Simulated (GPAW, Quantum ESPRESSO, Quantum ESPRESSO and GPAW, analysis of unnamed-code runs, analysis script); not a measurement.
# Do two programs agree on Nb_Sn in SnO2 (P4_2/mnm)? (Quantum ESPRESSO and GPAW)

How far apart do two plane-wave programs put the levels and formation energies of Nb_Sn in SnO2 (P4_2/mnm)? Both take a cell of 72 host atoms with 1 Sn taken out and 1 Nb put in.

Calculated with Quantum ESPRESSO and GPAW; two programs on one cell.

**1. Starting point**

The cell holds 72 atoms: 23 Sn, 48 O and 1 Nb. Its edges and angles: a = 9.545 Å, b = 9.545 Å, c = 9.642 Å, α = 90.0°, β = 90.0°, γ = 90.0°. It derives from SnO2 (space group P4_2/mnm). Nearest the centre at fractional (0.500, 0.500, 0.667): Nb68 at 0.00 Å, O18 at 2.07 Å, O71 at 2.07 Å, O28 at 2.07 Å, O45 at 2.07 Å, O34 at 2.07 Å, O51 at 2.07 Å, Sn62 at 3.21 Å.

Coordinates:

```xyz
72
Lattice="9.5451 0.0000 0.0000 0.0000 9.5451 0.0000 0.0000 0.0000 9.6416" Properties=species:S:1:pos:R:3 pbc="T T T"
Sn    2.3863    2.3863    1.6069
Sn    0.0000    0.0000    0.0000
O     0.9244    3.8481    1.6069
O     3.8481    0.9244    1.6069
O     1.4618    1.4618    0.0000
O     3.3107    3.3107    0.0000
Sn    2.3863    2.3863    4.8208
Sn    0.0000    0.0000    3.2139
O     0.9244    3.8481    4.8208
O     3.8481    0.9244    4.8208
O     1.4618    1.4618    3.2139
O     3.3107    3.3107    3.2139
Sn    2.3863    2.3863    8.0347
Sn    0.0000    0.0000    6.4278
O     0.9244    3.8481    8.0347
O     3.8481    0.9244    8.0347
O     1.4618    1.4618    6.4278
O     3.3107    3.3107    6.4278
Sn    2.3863    7.1588    1.6069
Sn    0.0000    4.7726    0.0000
O     0.9244    8.6207    1.6069
O     3.8481    5.6970    1.6069
O     1.4618    6.2344    0.0000
O     3.3107    8.0833    0.0000
Sn    2.3863    7.1588    4.8208
Sn    0.0000    4.7726    3.2139
O     0.9244    8.6207    4.8208
O     3.8481    5.6970    4.8208
O     1.4618    6.2344    3.2139
O     3.3107    8.0833    3.2139
Sn    2.3863    7.1588    8.0347
Sn    0.0000    4.7726    6.4278
O     0.9244    8.6207    8.0347
O     3.8481    5.6970    8.0347
O     1.4618    6.2344    6.4278
O     3.3107    8.0833    6.4278
Sn    7.1588    2.3863    1.6069
Sn    4.7726    0.0000    0.0000
O     5.6970    3.8481    1.6069
O     8.6207    0.9244    1.6069
O     6.2344    1.4618    0.0000
O     8.0833    3.3107    0.0000
Sn    7.1588    2.3863    4.8208
Sn    4.7726    0.0000    3.2139
O     5.6970    3.8481    4.8208
O     8.6207    0.9244    4.8208
O     6.2344    1.4618    3.2139
O     8.0833    3.3107    3.2139
Sn    7.1588    2.3863    8.0347
Sn    4.7726    0.0000    6.4278
O     5.6970    3.8481    8.0347
O     8.6207    0.9244    8.0347
O     6.2344    1.4618    6.4278
O     8.0833    3.3107    6.4278
Sn    7.1588    7.1588    1.6069
Sn    4.7726    4.7726    0.0000
O     5.6970    8.6207    1.6069
O     8.6207    5.6970    1.6069
O     6.2344    6.2344    0.0000
O     8.0833    8.0833    0.0000
Sn    7.1588    7.1588    4.8208
Sn    4.7726    4.7726    3.2139
O     5.6970    8.6207    4.8208
O     8.6207    5.6970    4.8208
O     6.2344    6.2344    3.2139
O     8.0833    8.0833    3.2139
Sn    7.1588    7.1588    8.0347
Nb    4.7726    4.7726    6.4278
O     5.6970    8.6207    8.0347
O     8.6207    5.6970    8.0347
O     6.2344    6.2344    6.4278
O     8.0833    8.0833    6.4278
```

Screening for the image-charge correction: ε∞ = (4.58, 4.58, 4.84) along x, y and z, ε0 = (13.34, 13.34, 10.15) along x, y and z, from a response run on this crystal (DFPT, PBEsol, ph.x of Quantum ESPRESSO) at that run's own cell.

The cell's shortest repeat is 9.5 Å.

**2. Quantum ESPRESSO: the charge states**

Each charge needs its own total energy at its own relaxed structure. The first state starts from small random displacements of the atoms near the defect, and the others from the structure of a charge already relaxed. A uniform background keeps charged cells neutral.

Method: Quantum ESPRESSO plane-wave DFT, PBEsol, GBRV 1.5 PBEsol potentials. One state in full; the table below says how the others differ.

File pw.in:

```
&CONTROL
  calculation = 'relax'
  prefix = 'pwscf'
  outdir = './tmp'
  pseudo_dir = './pseudo'
  tprnfor = .true.
  disk_io = 'low'
  nstep = 70
  forc_conv_thr = 0.00097
  etot_conv_thr = 0.0001
/
&SYSTEM
  ibrav = 0
  nat = 72
  ntyp = 3
  ecutwfc = 40
  ecutrho = 324
  nbnd = 315
  occupations = 'fixed'
  tot_charge = 1
  nosym = .true.
/
&ELECTRONS
  conv_thr = 7d-08
  electron_maxstep = 100
  mixing_beta = 0.5
/
&IONS
  ion_dynamics = 'bfgs'
/
ATOMIC_SPECIES
Sn   118.7100 sn_pbesol_v1.4.uspp.F.UPF
O     15.9990 o_pbesol_v1.2.uspp.F.UPF
Nb    92.9064 nb_pbesol_v1.uspp.F.UPF
CELL_PARAMETERS angstrom
   9.5451098352    0.0000000000    0.0000000000
   0.0000000000    9.5451098352    0.0000000000
   0.0000000000    0.0000000000    9.6416253861
ATOMIC_POSITIONS crystal
Sn     0.2500000000    0.2500000000    0.1666666667
Sn     0.0000000000    0.0000000000    0.0000000000
[... 15 atom lines left out ...]
O      0.3495266144    0.3477751961    0.6623047841
[... 9 atom lines left out ...]
O      0.4036427127    0.5971033270    0.4948431967
[... 5 atom lines left out ...]
O      0.4064653963    0.6006101117    0.8348375021
O      0.1531509218    0.6531509218    0.6666666667
O      0.3468490782    0.8468490782    0.6666666667
[... 8 atom lines left out ...]
O      0.5955882242    0.3995710198    0.5035741470
[... 5 atom lines left out ...]
O      0.5935912951    0.4010034073    0.8367932948
[... 1 atom line left out ...]
O      0.6531509218    0.1531509218    0.6666666667
[... 2 atom lines left out ...]
Sn     0.5028724468    0.4956790327   -0.0007124584
[... 5 atom lines left out ...]
Sn     0.4987864665    0.4957934724    0.3304860008
[... 5 atom lines left out ...]
Nb     0.4962845923    0.4994745309    0.6630482236
[... 2 atom lines left out ...]
O      0.6492650661    0.6498845018    0.6653872227
O      0.8468490782    0.8468490782    0.6666666667
K_POINTS crystal
1
0.25 0.25 0.25 1.0
```

File pp_potential.in:

```
&INPUTPP
  prefix = 'pwscf'
  outdir = './tmp'
  filplot = 'potential.dat'
  plot_num = 11
/
&PLOT
  nfile = 1
  filepp(1) = 'potential.dat'
  iflag = 3
  output_format = 6
  fileout = 'potential.cube'
/
```

The run is started by

```
OMP_NUM_THREADS=1 mpirun -n 8 pw.x -in pw.in > pw.out
OMP_NUM_THREADS=1 mpirun -n 8 pp.x -in pp_potential.in > pp_potential.out
```

The log of the run:

```text
[shortened: banners, details of potentials and solvers, and blank lines are left out]
     one sub-group per band group will be used
     scalapack distributed-memory algorithm (size of sub-group:  2*  2 procs)
     bravais-lattice index     =            0
     lattice parameter (alat)  =      18.0376  a.u.
     unit-cell volume          =    5928.0071 (a.u.)^3
     number of atoms/cell      =           72
     number of atomic types    =            3
     number of electrons       =       622.00
     number of Kohn-Sham states=          315
     kinetic-energy cutoff     =      40.0000  Ry
     charge density cutoff     =     324.0000  Ry
     scf convergence threshold =      7.0E-08
     mixing beta               =       0.5000
     number of iterations used =            8  plain     mixing
     energy convergence thresh.=      1.0E-04
     force convergence thresh. =      9.7E-04
     Exchange-correlation= SLA  PW   PSX  PSC
                           (   1   4  10   8   0   0   0)
[...]
total energy              =   -5322.85744638 Ry
     estimated scf accuracy    <          8.4E-10 Ry
     iteration #  8     ecut=    40.00 Ry     beta= 0.50
[...]
k = 0.2500 0.2500 0.2475 ( 25318 PWs)   bands (ev):
   -46.1857 -22.4789 -22.3619 -22.2507 -11.8340 -11.7816 -11.7628 -11.7571
[...]
highest occupied, lowest unoccupied level (ev):     8.9414   11.2328
!    total energy              =   -5322.85744638 Ry
     estimated scf accuracy    <          2.0E-10 Ry
[...]
convergence has been achieved in   8 iterations
     Forces acting on atoms (cartesian axes, Ry/au):
     atom    1 type  1   force =    -0.00046956   -0.00057877   -0.00001602
[...]
Total force =     0.002963     Total SCF correction =     0.000056
[...]
bfgs converged in  12 scf cycles and  11 bfgs steps
[...]
End of BFGS Geometry Optimization
     Final energy             =   -5322.8574463761 Ry
[...]
ATOMIC_POSITIONS (crystal)
Sn               0.2507187279        0.2506763053        0.1665636240
[...]
JOB DONE.
```

It took 20 min on 8 MPI ranks of Arm Neoverse V2, shared host; peak memory 3.7 GiB.

The runs, on 8 MPI ranks of Arm Neoverse V2, shared host:

```
charge  moment held (μB)                k-points  occupations    outcome  force calls  largest force component (eV/Å)    time
    +1           no spin  one point at (¼, ¼, ¼)        fixed  converged           12                           0.021  20 min
     0                 1  one point at (¼, ¼, ¼)        fixed  converged            3                           0.019  11 min
```

**3. GPAW: the charge states**

Each charge needs its own total energy at its own relaxed structure. GPAW starts from the structures that Quantum ESPRESSO relaxed in the same cell. A uniform background keeps charged cells neutral.

Method: GPAW plane-wave PAW DFT, PBEsol. One state in full; the table below says how the others differ.

File run.py:

```python
import numpy as np
from ase.io import read, write
from ase.parallel import parprint, world
from gpaw import GPAW, PW
from gpaw import setup_paths
from ase.optimize import BFGS

setup_paths.insert(0, '.')
atoms = read('POSCAR')
calc = GPAW(mode=PW(550),
            xc='PBEsol',
            kpts=[[0.25, 0.25, 0.25]],
            charge=1,
            occupations={'name': 'fermi-dirac', 'width': 0.001},
            nbands=319,
            convergence={'density': 1e-05, 'forces': 0.001},
            maxiter=150,
            symmetry='off',
            txt='gpaw.txt')
atoms.calc = calc
opt = BFGS(atoms, trajectory='relax.traj', logfile='-')
done = opt.run(fmax=0.025, steps=80)
parprint('Converged:', done)
energy = atoms.get_potential_energy()
forces = atoms.get_forces()
parprint(f'Energy: {energy:.6f} eV, largest force {np.linalg.norm(forces, axis=1).max():.4f} eV/A')
calc.write('gs.gpw')
write('final.xyz', atoms)
for s in range(calc.get_number_of_spins()):
    parprint('Levels (eV), spin', s, calc.get_eigenvalues(kpt=0, spin=s)[-16:].round(3))
field = calc.get_electrostatic_potential()
if world.rank == 0:
    np.save('potential.npy', field)
field = calc.get_pseudo_density()
if world.rank == 0:
    np.save('density.npy', field)
```

File POSCAR:

```
Sn O  Sn O  Sn O  Sn O  Sn O  Sn O  Sn O  Sn O  Sn O  Sn O  Sn O  Sn Nb O 
 1.0000000000000000
     9.5451098353397530    0.0000000000000000    0.0000000000000000
     0.0000000000000000    9.5451098353397530    0.0000000000000000
     0.0000000000000000    0.0000000000000000    9.6416253867958535
 Sn  O   Sn  O   Sn  O   Sn  O   Sn  O   Sn  O   Sn  O   Sn  O   Sn  O   Sn  O   Sn  O   Sn  Nb  O  
   2   4   2   4   2   4   2   4   2   4   2   4   2   4   2   4   2   4   2   4   2   4   1   1   4
Direct
  0.2507187278782214  0.2506763053190512  0.1665636239609816
  0.0000057485411607 -0.0003140973257365  0.0004458085376502
[... 15 atom lines left out ...]
  0.3502437285136452  0.3512215841696428  0.6663786484089504
[... 9 atom lines left out ...]
  0.4053336841457820  0.5948265452513947  0.5079542719537956
[... 5 atom lines left out ...]
  0.4049542650318106  0.5944898069271427  0.8249409425966606
  0.1531295984538804  0.6532018820634043  0.6665304380462508
  0.3464936398784804  0.8469367650994819  0.6665269285093439
[... 8 atom lines left out ...]
  0.5948090143325216  0.4051014621881171  0.5083051470115778
[... 5 atom lines left out ...]
  0.5945086780230466  0.4046407565776291  0.8246467882417458
[... 2 atom lines left out ...]
  0.8470881048653399  0.3463822944054679  0.6666079426820120
[... 1 atom line left out ...]
  0.4999656962159293  0.4996436579821378  0.0003443505612867
[... 5 atom lines left out ...]
  0.5000456257581354  0.4996032755205984  0.3325270220578160
[... 5 atom lines left out ...]
  0.4995830668579772  0.4999994481285777  0.6665055914110197
[... 2 atom lines left out ...]
  0.6489452768538073  0.6488270743771145  0.6666157141302076
  0.8459430296227305  0.8459592979829341  0.6665117003847807
```

The run is started by

```
gpaw-setup -f PBEsol Nb O Sn
OMP_NUM_THREADS=1 mpirun -n 8 gpaw python run.py > stdout
```

The log of the run:

```text
[shortened: banners, details of potentials and solvers, and blank lines are left out]
Input parameters:
  mode=PW(ecut=550.0),
  charge=1,
  convergence={'density': 1e-05, 'forces': 0.001},
  kpts=KPoints(kpts=array([[0.25, 0.25, 0.25]])),
  maxiter=150,
  nbands=319,
  occupations=Occupations(name='fermi-dirac', width=0.001),
  symmetry=Symmetry(point_group=False, time_reversal=False),
  xc=XC(name='PBEsol')
       .-----------Sn---------.
      /|      O               |
     / |O           O         |
    /  | O Sn       O  Sn  Sn |
   /   |   O      Sn   O O    Sn
  /    |      O  O        O   |
 *    O|O        O  O         |
 |  Sn |Sn On  Nb   SnO       |
 |     |   O  O   Sn   OnO    Sn
 |   O |      O  O        O   |
 |    O|O           O         |
 |     |Sn O   Sn   SnO    Sn |
 |     Sn--On-O--------OnO----.
 |   O/          O        O  /
 |   /O Sn       O          /
 |  /      O   Sn   SnO    /
 |/  O                   /
[...]
Fermi level: 5.595
[...]
| band index |      eig [eV] | occ [0-2] |
|          0 |       -49.662 |     2.000 |
[...]
Gap: 2.293 eV
[...]
Forces  # eV/Ang
|        x |        y |        z |
| -0.01919 | -0.02196 | -0.00055 |  # Sn   0
[...]
SCF iterations
|iter     | |      energy | eigst |  dens |force |
[...]
Converged in 9 steps
[...]
Energy contributions relative to reference atoms: (reference = -4064004.801895)
Energy contributions:
  Kinetic:         627.806203
  Coulomb:        -577.229613
  Zero:             -3.119392
  External:          0.000000
  Xc:             -549.677546
  Entropy:          -0.000000
[...]
Free energy:    -502.220347
  Extrapolated:   -502.220347
[...]
Fermi level: 5.595
[...]
| band index |      eig [eV] | occ [0-2] |
|          0 |       -49.642 |     2.000 |
[...]
Gap: 2.296 eV
[...]
Forces  # eV/Ang
|        x |        y |        z |
| -0.00202 | -0.00376 |  0.00014 |  # Sn   0
[key lines of the parts left out:]
dipole moment: (129.839938, 192.181363, 109.466462)  # |e|*Ang
```

The runs, on 8 MPI ranks of Arm Neoverse V2, shared host:

```
charge  moment held (μB)                k-points    occupations    outcome  force calls  largest force component (eV/Å)
    +1           no spin  one point at (¼, ¼, ¼)  0.001 eV wide  converged            3                           0.024
     0                 1  one point at (¼, ¼, ¼)  0.001 eV wide  converged            3                           0.020
```

**4. Corrections**

A charged cell interacts with its periodic copies and the background. The energy of a point charge, screened by the host's static dielectric constant, removes the leading part. The potential at far atoms (Gaussian weight of 0.7 Å), less the host's and less the model's, gives a shift, which enters times the charge. Each program has its own host run, band edges and elemental references.

Quantum ESPRESSO, by state, in eV:

```
charge  moment (μB)  energy over the host, electrons at the valence top  point-charge term  shift at far sites  its spread  correction
    +1            0                                             552.884              0.174               0.002       0.036       0.176
     0            1                                             555.018              0.000               0.084       0.042       0.000
```

GPAW, by state, in eV:

```
charge  moment (μB)  energy over the host, electrons at the valence top  point-charge term  shift at far sites  its spread  correction
    +1            0                                             -11.268              0.174              -0.021       0.038       0.153
     0            1                                              -9.146              0.000               0.062       0.042       0.000
```

**5. Side by side**

Gap and levels in eV, each from its own valence top; in brackets without the correction:

```
         program    gap         (+1/0)
Quantum ESPRESSO  0.905  1.958 (2.134)
            GPAW  0.919  1.969 (2.122)
```

Formation energies in eV, Fermi level at the valence top, the exchanged atoms taken from or given to their elements:

```
charge  Quantum ESPRESSO    GPAW  difference
    +1            -4.496  -4.475       0.021
     0            -2.538  -2.506       0.032
```

**6. Summary of results**

```
difference in the gap                    : 0.014 eV
largest difference in a level            : 0.011 eV
largest difference in a formation energy : 0.032 eV
```

**Reading.** The corrected levels differ by at most 0.011 eV, the gaps by 0.014 eV and the formation energies by 0.032 eV. Quantum ESPRESSO gives no stable level inside the gap between charges 0 and +1 (the lowest state changes at (+1/0) 1.96 eV), in a gap of 0.90 eV. GPAW gives no stable level inside the gap between charges 0 and +1 (the lowest state changes at (+1/0) 1.97 eV), in a gap of 0.92 eV. From the first structures the second relaxations gained at most 0.001 eV. The remarks that follow take the numbers of Quantum ESPRESSO. Of the steps between neighbouring charges, (+1/0) (1.96 eV) lies outside the gap. Where such a step puts a carrier into a host band, it costs more at these k-points than at the band edge (no band-filling term is applied), and its value means little; where the carrier stays bound, the too small gap or a large relaxation puts the step outside. At charge 0 the farther half of the atoms holds 51 % of the site moments, so the unpaired carrier is spread over the cell. At charge 0 the highest filled level, taken at these k-points, reaches the height of the host's conduction bottom or passes it, so a bound state there is at best a resonance with the band. Under O-rich conditions the lowest formation energy of the charges run is negative for Fermi levels from 0.00 to 0.90 eV. Under Sn-rich conditions the lowest formation energy of the charges run is negative for Fermi levels from 0.00 to 0.90 eV. The foreign element is taken from its own standard phase; compounds that it forms with the host's elements would lower its chemical potential, for oxides and fluorides by several eV, and raise these energies as much, so the negative values may come from the reference alone. Where the chemical potentials rest on the O2 molecule, as in the limit rich in that element, it is taken at 0 K, with no correction of the binding and no zero-point energy. Core time for the states listed: 4.2 h with Quantum ESPRESSO, the first from displaced ideal sites and the others chained to it, on shared hosts. Agreement tests the programs, not the model: both share the functional, the cell, the sampling and the correction. Limits: one k-point off the zone centre stands for the whole zone; PBEsol makes the gap too small and tends to spread out bound carriers; spin–orbit coupling, which can matter with heavy atoms, is left out.

[Logs are printed without paths, hosts, clocks, repeated set-up lines and the standing remarks that a program may print on its own settings, such as how far it seeks lower states.]

[Hosts, paths, dates, database ids (printed as entryN), source tags and the programs' standing remarks are cut or masked in the printed files.]

[Where a table of states has a column of steps, it counts the stored structures, which are thinned; the runs took as many ionic steps or more.]

[For some hosts the program warned that the k-mesh of the response run may be too coarse for force constants and the static dielectric constant; such warnings are not shown here.]

[This study's Quantum ESPRESSO runs used version 7.5.]
